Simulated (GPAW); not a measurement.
## Optical response of LiH

Wanted: where LiH starts to absorb, how strongly, and its refractive index. The cell comes from an older database entry, whose edges can differ from later determinations, mostly by under a per cent.

Program: GPAW 26.7.0. Level of theory: DFT, PBE, plane-wave PAW (GPAW data sets), scalar-relativistic, RPA, optical limit. Results are calculated unless marked as measured.

The database entry behind the starting cell differs from later determinations by our own check (the deuteride, about 0.2 % short), so it need not match the best structure at ambient conditions.

**1. Set-up**

The structure is cubic, space group Fm-3m (No. 225). Conventional cell: a = 4.074 Å, b = 4.074 Å, c = 4.074 Å, α = 90.00°, β = 90.00°, γ = 90.00°. Li has 6 H at 2.04 Å nearest. Nearest to H lie 6 Li at 2.04 Å. Farther neighbours are not listed.

**2. Ground state**

First the ground state: is it a metal or has it a gap?

This step: DFT, PBE, plane-wave PAW (GPAW data sets), scalar-relativistic, ground state (GPAW 26.7.0).

Contents of gs.py:

```python
from ase import Atoms
from ase.dft.bandgap import bandgap
from gpaw import GPAW, PW, FermiDirac

atoms = Atoms(['Li', 'H'],
              cell=[[0.000000000000, 2.036750000000, 2.036750000000],
                    [2.036750000000, 0.000000000000, 2.036750000000],
                    [2.036750000000, 2.036750000000, 0.000000000000]],
              scaled_positions=[[0.000000000000, 0.000000000000, 0.000000000000],
                                [0.500000000000, 0.500000000000, 0.500000000000]],
              pbc=[True, True, True])
atoms.calc = GPAW(mode=PW(500), xc='PBE', kpts={'size': (9, 9, 9), 'gamma': True},
                  occupations=FermiDirac(0.05), maxiter=150, txt='gs.txt')
print('energy (eV)', atoms.get_potential_energy())
print('Fermi level (eV)', atoms.calc.get_fermi_level())
print('valence electrons', atoms.calc.get_number_of_electrons())
print('gap (eV)', bandgap(atoms.calc, output=None)[0])
print('direct gap (eV)', bandgap(atoms.calc, direct=True, output=None)[0])
atoms.calc.write('gs.gpw')
```

The run is started by

```console
$ OMP_NUM_THREADS=1 python gs.py
```

Numbers of over 12 decimals in the logs are rounded to 6 here.

Log:

```text
__  _  _
 | _ |_)|_||  |
 |__||  | ||/\| - 26.7.0

Versions:
  Python: 3.12.14
  ASE:    3.29.0
  Numpy:  2.5.5
  Scipy:  1.18.1
  Libxc:  7.0.0

Input parameters:
  mode=PW(ecut=500.0),
  kpts=MonkhorstPack(size=(9, 9, 9), gamma=True),
  maxiter=150,
  occupations=Occupations(name='fermi-dirac', width=0.05, fixmagmom=False),
  xc=XC(name='PBE')

Diagonalizing LCAO Hamiltonian
Converting LCAO to pw mode

              H

       Li

Atoms  # Å, Bohr magnetons
|   | symbol |        x |        y |        z |    initial magnetic moments |
| 0 |     Li | 0.000000 | 0.000000 | 0.000000 | ( 0.0000,  0.0000,  0.0000) |
| 1 |      H | 2.036750 | 2.036750 | 2.036750 | ( 0.0000,  0.0000,  0.0000) |

Unit cell  # Å
| periodic |        x |        y |        z |  lengths |    angles |
|      yes | 0.000000 | 2.036750 | 2.036750 | 2.880399 | 60.000000 |
|      yes | 2.036750 | 0.000000 | 2.036750 | 2.880399 | 60.000000 |
|      yes | 2.036750 | 2.036750 | 0.000000 | 2.880399 | 60.000000 |

Number of symmetries: 48
Symmetry operations  # r_c * U_cc + t_c -> r_c
|    | kind |            matrix            |
|  0 |  σ   |  1, 0, 0,  1, 0,-1,  1,-1, 0 |
|  1 |  C2  |  1, 0, 0,  1,-1, 0,  1, 0,-1 |
|  2 |  E   |  1, 0, 0,  0, 1, 0,  0, 0, 1 |
|  3 |  σ   |  1, 0, 0,  0, 0, 1,  0, 1, 0 |
|  4 |  C4  |  1, 0,-1,  1, 0, 0,  1,-1, 0 |
|  5 |  S6  |  1, 0,-1,  1,-1, 0,  1, 0, 0 |
|  6 |  σ   |  1, 0,-1,  0, 1,-1,  0, 0,-1 |
|  7 |  C3  |  1, 0,-1,  0, 0,-1,  0, 1,-1 |
|  8 |  S6  |  1,-1, 0,  1, 0, 0,  1, 0,-1 |
|  9 |  C4  |  1,-1, 0,  1, 0,-1,  1, 0, 0 |
| 10 |  C3  |  1,-1, 0,  0,-1, 1,  0,-1, 0 |
| 11 |  σ   |  1,-1, 0,  0,-1, 0,  0,-1, 1 |
| 12 |  σ   |  0, 1, 0,  1, 0, 0,  0, 0, 1 |
| 13 |  C4  |  0, 1, 0,  0, 1,-1, -1, 1, 0 |
| 14 |  C3  |  0, 1, 0,  0, 0, 1,  1, 0, 0 |
| 15 |  S6  |  0, 1, 0, -1, 1, 0,  0, 1,-1 |
| 16 |  C2  |  0, 1,-1,  1, 0,-1,  0, 0,-1 |
| 17 |  σ   |  0, 1,-1,  0, 1, 0, -1, 1, 0 |
| 18 |  S4  |  0, 1,-1,  0, 0,-1,  1, 0,-1 |
| 19 |  C4  |  0, 1,-1, -1, 1, 0,  0, 1, 0 |
| 20 |  C3  |  0, 0, 1,  1, 0, 0,  0, 1, 0 |
| 21 |  σ   |  0, 0, 1,  0, 1, 0,  1, 0, 0 |
| 22 |  S6  |  0, 0, 1,  0,-1, 1, -1, 0, 1 |
| 23 |  C4  |  0, 0, 1, -1, 0, 1,  0,-1, 1 |
| 24 |  S4  |  0, 0,-1,  1, 0,-1,  0, 1,-1 |
| 25 |  C3  |  0, 0,-1,  0, 1,-1,  1, 0,-1 |
| 26 |  C2  |  0, 0,-1,  0,-1, 0, -1, 0, 0 |
| 27 |  S6  |  0, 0,-1, -1, 0, 0,  0,-1, 0 |
| 28 |  S4  |  0,-1, 1,  1,-1, 0,  0,-1, 0 |
| 29 |  C4  |  0,-1, 1,  0, 0, 1, -1, 0, 1 |
| 30 |  C2  |  0,-1, 1,  0,-1, 0,  1,-1, 0 |
| 31 |  σ   |  0,-1, 1, -1, 0, 1,  0, 0, 1 |
| 32 |  C3  |  0,-1, 0,  1,-1, 0,  0,-1, 1 |
| 33 |  S6  |  0,-1, 0,  0, 0,-1, -1, 0, 0 |
| 34 |  S4  |  0,-1, 0,  0,-1, 1,  1,-1, 0 |
| 35 |  C2  |  0,-1, 0, -1, 0, 0,  0, 0,-1 |
| 36 |  C2  | -1, 1, 0,  0, 1, 0,  0, 1,-1 |
| 37 |  S6  | -1, 1, 0,  0, 1,-1,  0, 1, 0 |
| 38 |  S4  | -1, 1, 0, -1, 0, 1, -1, 0, 0 |
| 39 |  C3  | -1, 1, 0, -1, 0, 0, -1, 0, 1 |
| 40 |  S6  | -1, 0, 1,  0, 0, 1,  0,-1, 1 |
| 41 |  C2  | -1, 0, 1,  0,-1, 1,  0, 0, 1 |
| 42 |  C3  | -1, 0, 1, -1, 1, 0, -1, 0, 0 |
| 43 |  S4  | -1, 0, 1, -1, 0, 0, -1, 1, 0 |
| 44 |  C2  | -1, 0, 0,  0, 0,-1,  0,-1, 0 |
| 45 |  i   | -1, 0, 0,  0,-1, 0,  0, 0,-1 |
| 46 |  σ   | -1, 0, 0, -1, 1, 0, -1, 0, 1 |
| 47 |  C2  | -1, 0, 0, -1, 0, 1, -1, 1, 0 |

BZ-sampling:
  Number of BZ points: 729
  Number of IBZ points: 35

  Monkhorst-Pack size: [9, 9, 9]
  Monkhorst-Pack shift: [0, 0, 0]

K-points  # in reciprocal-cell coordinates
|     |                                coordinates |     weight |
|   0 | (  0.00000000,   0.00000000,   0.00000000) | 0.00137174 |
|   1 | (  0.11111111,   0.11111111,   0.00000000) | 0.00823045 |
|   2 | (  0.11111111,   0.11111111,   0.11111111) | 0.01097394 |
|   3 | (  0.22222222,   0.11111111,   0.11111111) | 0.01646091 |
|   4 | (  0.22222222,   0.22222222,   0.00000000) | 0.00823045 |
|   5 | (  0.22222222,   0.22222222,   0.11111111) | 0.03292181 |
|   6 | (  0.22222222,   0.22222222,   0.22222222) | 0.01097394 |
|   7 | (  0.33333333,   0.22222222,   0.11111111) | 0.03292181 |
|   8 | (  0.33333333,   0.22222222,   0.22222222) | 0.03292181 |
|   9 | (  0.33333333,   0.33333333,  -0.33333333) | 0.01646091 |
| ... |                                            |            |
|  34 | (  0.44444444,   0.44444444,   0.44444444) | 0.01097394 |

Plane wave coefficients: 440
Cutoff: 500.0 eV

Spin-components: 1 (collinear spins)
Bands:           5
Projectors:      6
Spin-degeneracy: 2
Datatype:        complex128

Parallelization:
  kpt:    1
  domain: 1
  band:   1

Density:
  Valence electrons: 2.0
  Components: 1
  Grid points: [15 15 15]
  Charge: 0.0  # |e|

Potential:
  Grid points: [15 15 15]

species:
  Li:
    name:    Lithium
    id:
    Z:       3.0
    valence: 1
    core:    2
    charge:  0.0  # [|e|]
    compensation charges:
      type: gauss
      rc: 0.33  # [Å]
      lmax: 2
    cutoffs:
      filter: 1.91  # [Å]
      core: 2.55  # [Å]
    projectors
    | kind |    occ | energy [eV] | rcut [Å] |
    |   2s |  1.000 |      -2.874 |    1.058 |
    |   2p |  0.000 |      -1.090 |    1.058 |
    |    s |        |      24.337 |    1.058 |

    Using partial waves for Li as LCAO basis

  H:
    name:    Hydrogen
    id:
    Z:       1.0
    valence: 1
    core:    0
    charge:  0.0  # [|e|]
    compensation charges:
      type: gauss
      rc: 0.15  # [Å]
      lmax: 2
    cutoffs:
      filter: 0.85  # [Å]
      core: 0.53  # [Å]
    projectors
    | kind |    occ | energy [eV] | rcut [Å] |
    |   1s |  1.000 |      -6.494 |    0.476 |
    |    s |        |      20.717 |    0.476 |
    |    p |        |       0.000 |    0.476 |

    Using partial waves for H as LCAO basis

Reference energy: -215.277982  # eV

eigensolver:
  PPCG
  Converge bands: occupied
  niter=2

density mixing:
  MSR1-Mixer
  Pratt-step length: 0.05
  Maximum mixing coefficient: 0.75
  Old densities: 10
  SVD Regularization: 0.005
  Good broyden scale: 1.0
  Trust region scale: 1.0
  Backstep threshold: 4.0
  History deletion threshold: 6.0
  Fourier metric: weight=20.0, sigma=0.015

occupation numbers:
  Fermi-Dirac:
    width: 0.0500  # eV

poisson solver:
  ecut: 4000.0  # eV

xc functional:
  name: PBE with 2 nearest neighbor stencil

convergence criteria:
- Maximum [total energy] change in last 3 cyles: 0.0005 eV / valence electron
- Maximum integral of absolute [dens]ity change: 0.0001 electrons / valence electron
- Maximum integral of absolute [eigenst]ate change: 4e-08 eV^2 / valence electron
maximum number of iterations: 150

SCF iterations
|iter     |      energy | eigst |  dens |
|iter:   1||   -6.285846 | -0.39 |       |
|iter:   2||   -6.261004 | -3.13 | -0.56 |
|iter:   3||   -6.100709 | -2.19 | -0.59 |
|iter:   4||   -6.096783 | -3.21 | -1.26 |
|iter:   5||   -6.097037 | -4.26 | -1.96 |
|iter:   6||   -6.097056c| -5.47 | -2.65 |
|iter:   7||   -6.097055c| -7.40 | -4.21c|
|iter:   8||   -6.097055c| -7.44c| -4.58c|

Converged in 8 steps
SCF loop duration: 1.172 s (0.146 s/step)
Energy contributions relative to reference atoms: (reference = -215.277982)

Energy contributions:
  Kinetic:           5.295734
  Coulomb:          -5.594555
  Zero:             -0.011331
  External:          0.000000
  Xc:               -5.786903
  Entropy:          -0.000000
  Spinorbit:         0.000000
  ----------------------------
  Free energy:      -6.097055
  Extrapolated:     -6.097055

dipole moment: (-2.336718, -2.336718, -2.336718)  # |e|*Ang

Fermi level: 0.595
Eigenvalues  # (at kpt = [0.000, 0.000, 0.000])
| band index |      eig [eV] | occ [0-2] |
|          0 |        -5.648 |     2.000 |
|          1 |        15.091 |     0.000 |
|          2 |        17.137 |     0.000 |
|          3 |        17.137 |     0.000 |
|          4 |        17.137 |     0.000 |

Gap: 3.280 eV
Transition (v -> c):
  (s=0, k=29, n=0, [0.44, 0.44, -0.11]) -> (s=0, k=29, n=1, [0.44, 0.44, -0.11])
No difference between direct/indirect transitions

--- standard output ---
energy (eV) -6.097055
Fermi level (eV) 0.595337
valence electrons 2.0
gap (eV) 3.280426
direct gap (eV) 3.280426
```

The job ended after 2.4 s (1 thread of Arm Neoverse V2, shared host; peak memory 0.11 GiB).

Numbers from this step:

| Quantity | Value |
| --- | --- |
| energy | -6.097 eV |
| Fermi energy | 0.5953 eV |
| gap on the k-mesh | 3.280 eV |
| direct gap on the mesh | 3.280 eV |
| electrons | 2 |

There is a gap, 3.28 eV on this mesh (points off the mesh can give less), so no carriers' term is needed.

**3. Bands for the response**

At the fixed density, many empty bands are solved on the mesh of the response, since the spectrum sums over them.

This step: DFT, PBE, plane-wave PAW (GPAW data sets), scalar-relativistic, bands at fixed density (GPAW 26.7.0).

Contents of nscf.py:

```python
from ase.dft.bandgap import bandgap
from gpaw import GPAW, FermiDirac

calc = GPAW('gs.gpw').fixed_density(kpts={'size': (15, 15, 15), 'gamma': True}, nbands=19, convergence={'bands': 13},
                                    occupations=FermiDirac(0.001), txt='nscf.txt')
print('gap (eV)', bandgap(calc, output=None)[0])
print('direct gap (eV)', bandgap(calc, direct=True, output=None)[0])
print('top band over the Fermi level (eV)', min(calc.get_eigenvalues(kpt=k)[12] for k in range(len(calc.get_ibz_k_points()))) - calc.get_fermi_level())
calc.write('full.gpw', mode='all')
```

The run is started by

```console
$ OMP_NUM_THREADS=1 python nscf.py
```

Log:

```text
Diagonalizing LCAO Hamiltonian
Converting LCAO to pw mode
convergence criteria:
- Maximum integral of absolute [eigenst]ate change: 4e-08 eV^2 / valence electron
maximum number of iterations: 150

SCF iterations
|iter     |      energy | eigst |  dens |
|iter:   1||             | +3.74 |       |
|iter:   2||             | +1.82 |       |
|iter:   3||             | -1.06 |       |
|iter:   4||             | -3.11 |       |
|iter:   5||             | -5.43 |       |
|iter:   6||             | -6.76 |       |
|iter:   7||             | -7.67c|       |
SCF steps: 7
  __  _  _
 | _ |_)|_||  |
 |__||  | ||/\| - 26.7.0

Versions:
  Python: 3.12.14
  ASE:    3.29.0
  Numpy:  2.5.5
  Scipy:  1.18.1
  Libxc:  7.0.0

Input parameters:
  mode=PW(ecut=500.0),
  convergence={'bands': 13},
  gpts=array([15, 15, 15]),
  kpts=MonkhorstPack(size=(15, 15, 15), gamma=True),
  maxiter=150,
  nbands=19,
  occupations=Occupations(name='fermi-dirac', width=0.001, fixmagmom=False),
  parallel={},
  xc=XC(name='PBE')

--- standard output ---
gap (eV) 3.097547
direct gap (eV) 3.097547
top band over the Fermi level (eV) 29.519884
```

Elapsed: 10 s, on 1 thread; peak memory 0.14 GiB.

This step gave:

* gap on the k-mesh: 3.098 eV
* direct gap on the mesh: 3.098 eV

**4. Dielectric function, RPA**

Local fields let the induced charge screen the field inside the cell, which as a rule lowers ε, most along directions where the density is uneven.

This step: DFT, PBE, plane-wave PAW (GPAW data sets), scalar-relativistic, RPA, optical limit (GPAW 26.7.0).

Contents of df.py:

```python
from gpaw.response.df import DielectricFunction

df = DielectricFunction('full.gpw', frequencies={'type': 'nonlinear', 'domega0': 0.03, 'omega2': 8},
                        ecut=60,
                        eta=0.1,
                        nbands=13,
                        txt='df.txt')
for direction in ['x']:
    df.get_dielectric_function(xc='RPA', direction=direction, filename=f'df_{direction}.csv')
```

The run is started by

```console
$ OMP_NUM_THREADS=1 python df.py
```

Log:

```text
Using integrator: PointIntegrator
NonLinearFrequencyDescriptor(from 0.000 to 52.232 eV, 471 points)
Nonperiodic BCs:  [False False False]
Using integrator: PointIntegrator
NonLinearFrequencyDescriptor(from 0.000 to 52.232 eV, 471 points)
Nonperiodic BCs:  [False False False]

Calculating chi0 body with:
    Ground state adapter containing:
    Number of spins: 1
    Number of kpoints: 3375
    Number of irreducible kpoints: 120
    Number of completely occupied states: 1
    Number of partially occupied states: 1

    Linear response parametrization:
    q_c: [0.0, 0.0, 0.0]
    Number of frequency points: 471
    Planewave cutoff: 60.0
    Number of bands: 13
    Number of planewaves: 15
    Broadening (eta): 0.1

Integrating chi0 body.

Symmetries of q_c:
    Direct symmetries (Uq -> q): 48
    Indirect symmetries (TUq -> q): 0
In total 48 allowed symmetries.

120 groups of equivalent kpoints. 96.444444% reduction.

Integral kind: spectral function

Calculating chi0 optical extensions with:
    Ground state adapter containing:
    Number of spins: 1
    Number of kpoints: 3375
    Number of irreducible kpoints: 120
    Number of completely occupied states: 1
    Number of partially occupied states: 1

    Linear response parametrization:
    Number of frequency points: 471
    Planewave cutoff: 60.0
    Number of bands: 13
    Number of planewaves: 15
    Broadening (eta): 0.1
Integrating chi0 head and wings.

Symmetries of q_c:
    Direct symmetries (Uq -> q): 48
    Indirect symmetries (TUq -> q): 0
In total 48 allowed symmetries.

120 groups of equivalent kpoints. 96.444444% reduction.

Integral kind: spectral function wings
```

Wall time 2.1 s (1 thread); peak memory 0.14 GiB.

This step gave:

- electronic dielectric constant ε∞, mean over x, y and z (by symmetry where fewer were run): 3.878
- main peak of Im epsilon, first axis: 7.246 eV
- centre of weight of the strongest loss peak in the window: 15.22 eV

The Im ε, E ∥ x has structure finer than the step of the table below, so its rows give means over 1 eV, whole bins alone (the curve runs from 0 to 21.9 eV). Peaks (eV: height): 3.5: 3.89, 4.3: 4.19, 5.2: 4.82, 6.1: 4.89, 6.4: 5.48, 7.3: 6.21, 8.1: 5.10.

Values under the direct gap are tails of Lorentzian lines. Table of Im ε, E ∥ x by photon energy; means over each step:

| photon energy (eV) | Im ε, E ∥ x |
| --- | --- |
| 1 | 0.0244 |
| 2 | 0.0819 |
| 3 | 1.21 |
| 4 | 3.47 |
| 5 | 3.26 |
| 6 | 3.76 |
| 7 | 4.84 |
| 8 | 3.76 |
| 9 | 2.10 |
| 10 | 1.37 |
| 11 | 1.05 |
| 12 | 0.979 |
| 13 | 0.806 |
| 14 | 0.560 |
| 15 | 0.428 |
| 16 | 0.285 |
| 17 | 0.244 |
| 18 | 0.172 |
| 19 | 0.137 |
| 20 | 0.0878 |
| 21 | 0.0754 |

Table of Re ε, E ∥ x by photon energy:

| photon energy (eV) | Re ε, E ∥ x |
| --- | --- |
| 0 | 3.88 |
| 1 | 3.99 |
| 2 | 4.43 |
| 3 | 6.40 |
| 4 | 4.23 |
| 5 | 4.14 |
| 6 | 4.08 |
| 7 | 2.35 |
| 8 | 0.357 |
| 9 | -0.659 |
| 10 | -1.06 |
| 11 | 0.133 |
| 12 | 0.0230 |
| 13 | -0.163 |
| 14 | -0.0208 |
| 15 | 0.0988 |
| 16 | 0.250 |
| 17 | 0.350 |
| 18 | 0.442 |
| 19 | 0.463 |
| 20 | 0.540 |
| 21 | 0.607 |

The reflectivity at normal incidence, E ∥ x has structure finer than the step of the table below, so its rows give means over 1 eV, whole bins alone (the curve runs from 0 to 21.9 eV). Peaks (eV: height): 5.2: 23.2, 6.4: 26.5, 7.3: 37.5, 8.2: 39.8, 10.1: 44.8, 12.3: 23.4, 14.0: 24.2.

Table of reflectivity at normal incidence, E ∥ x by photon energy; means over each step:

photon energy (eV), reflectivity at normal incidence, E ∥ x (%) and a bar:
```
        1       11.1 #########
        2       12.8 ###########
        3       17.9 ################
        4       19.2 #################
        5       18.1 ################
        6       19.3 #################
        7       26.9 #########################
        8       30.5 ############################
        9       30.5 ############################
       10       32.2 ##############################
       11       18.3 ################
       12       18.2 ################
       13       18.0 ################
       14       18.0 ################
       15       14.2 ############
       16       11.9 ##########
       17        6.7 #####
       18        5.2 ###
       19        3.6 ##
       20        2.4 #
       21        1.6
```

The loss function −Im 1/ε at q → 0, E ∥ x has structure finer than the step of the table below, so its rows give means over 1 eV, whole bins alone (the curve runs from 0 to 21.9 eV). Peaks (eV: height): 10.7: 1.28, 12.5: 1.36, 14.0: 2.32, 15.2: 2.44, 15.7: 3.06.

Values under the direct gap are tails of Lorentzian lines. Loss function −Im 1/ε at q → 0, E ∥ x against energy loss; means over each step:

| energy loss (eV) | loss function −Im 1/ε at q → 0, E ∥ x |
| --- | --- |
| 1 | 0.00151 |
| 2 | 0.00398 |
| 3 | 0.0304 |
| 4 | 0.123 |
| 5 | 0.140 |
| 6 | 0.148 |
| 7 | 0.185 |
| 8 | 0.255 |
| 9 | 0.428 |
| 10 | 0.644 |
| 11 | 0.950 |
| 12 | 1.02 |
| 13 | 1.25 |
| 14 | 1.78 |
| 15 | 2.08 |
| 16 | 2.12 |
| 17 | 1.33 |
| 18 | 0.899 |
| 19 | 0.565 |
| 20 | 0.295 |
| 21 | 0.204 |

Refractive index n and extinction k against photon energy:

| photon energy (eV) | n | k |
| --- | --- | --- |
| 0.0 | 1.97 | 0 |
| 0.5 | 1.98 | 0.00273 |
| 1.0 | 2.00 | 0.00589 |
| 1.5 | 2.04 | 0.0102 |
| 2.0 | 2.10 | 0.0175 |
| 2.5 | 2.23 | 0.0358 |
| 3.0 | 2.54 | 0.250 |
| 3.5 | 2.54 | 0.751 |
| 4.0 | 2.17 | 0.693 |
| 4.5 | 1.63 | 0.675 |
| 5.0 | 2.24 | 0.943 |
| 5.5 | 1.74 | 0.766 |
| 6.0 | 2.21 | 0.883 |
| 6.5 | 1.81 | 1.30 |
| 7.0 | 2.01 | 1.29 |
| 7.5 | 1.29 | 1.36 |
| 8.0 | 1.57 | 1.45 |
| 8.5 | 0.934 | 1.45 |
| 9.0 | 0.806 | 1.14 |
| 9.5 | 0.830 | 1.16 |
| 10.0 | 0.582 | 1.18 |
| 10.5 | 0.628 | 0.787 |
| 11.0 | 0.859 | 0.777 |
| 11.5 | 0.694 | 0.727 |
| 12.0 | 0.735 | 0.719 |
| 12.5 | 0.597 | 0.615 |
| 13.0 | 0.639 | 0.756 |
| 13.5 | 0.568 | 0.586 |
| 14.0 | 0.470 | 0.490 |
| 14.5 | 0.541 | 0.448 |
| 15.0 | 0.518 | 0.411 |
| 15.5 | 0.581 | 0.405 |
| 16.0 | 0.557 | 0.244 |
| 16.5 | 0.584 | 0.186 |
| 17.0 | 0.622 | 0.193 |
| 17.5 | 0.605 | 0.164 |
| 18.0 | 0.679 | 0.140 |
| 18.5 | 0.683 | 0.0992 |
| 19.0 | 0.688 | 0.102 |
| 19.5 | 0.706 | 0.0678 |
| 20.0 | 0.737 | 0.0642 |
| 20.5 | 0.764 | 0.0497 |
| 21.0 | 0.781 | 0.0523 |
| 21.5 | 0.794 | 0.0367 |

From ε follow the optical constants at some laser and lamp lines:

| wavelength (nm) | n | k | R (%) | 1/α |
| --- | --- | --- | --- | --- |
| 1064 | 2.01 | 0.007 | 11.2 | 12 µm |
| 800 | 2.04 | 0.011 | 11.7 | 5.9 µm |
| 633 | 2.10 | 0.017 | 12.5 | 3.0 µm |
| 532 | 2.18 | 0.027 | 13.7 | 1.6 µm |
| 405 | 2.53 | 0.389 | 19.7 | 83 nm |
| 308 | 2.18 | 0.672 | 17.5 | 36 nm |
| 193 | 2.03 | 1.345 | 26.2 | 11 nm |

Below the direct gap, k and the depth come from the tails of the Lorentzian lines, not from transitions.

Rows near the edge hang on the gap, which this functional as a rule makes too small, and phonon-assisted absorption is left out.

**5. Summary of results**

```
electronic dielectric constant ε∞, mean over x, y and z (by symmetry where fewer were run) (RPA) : 3.88
main peak of Im epsilon, first axis                                                              : 7.25 eV
centre of weight of the strongest loss peak in the window, first axis                            : 15.2 eV
```

What this shows: At this level (PBE, RPA) LiH has ε∞ = 3.88 and n = 1.99 at 1550 nm, and Im ε peaks at 7.2 eV. On the mesh the gap is 3.10 eV and the least direct gap 3.10 eV. Local fields change the static value along x from 4.27 to 3.88 (-9 %). Distinct maxima of Im ε, read by a parabola through the highest points, lie at 6.12 eV (4.9), 6.41 eV (5.6), 7.25 eV (6.3) and 8.08 eV (5.1). Excitons and phonon-assisted transitions are missing; PBE gaps are as a rule too small, which pulls the onset down and ε∞ up. The sum runs over mesh points, so small or evenly spaced maxima can still be ripples of the mesh.

[Machine, clock and banner lines and Python warnings are left out of the logs.]

[Logs are printed without paths, hosts, clocks, repeated set-up lines and the standing remarks that a program may print on its own settings, such as how far it seeks lower states.]

[Hosts, paths, dates, database ids (printed as entryN), source tags and the programs' standing remarks are cut or masked in the printed files.]
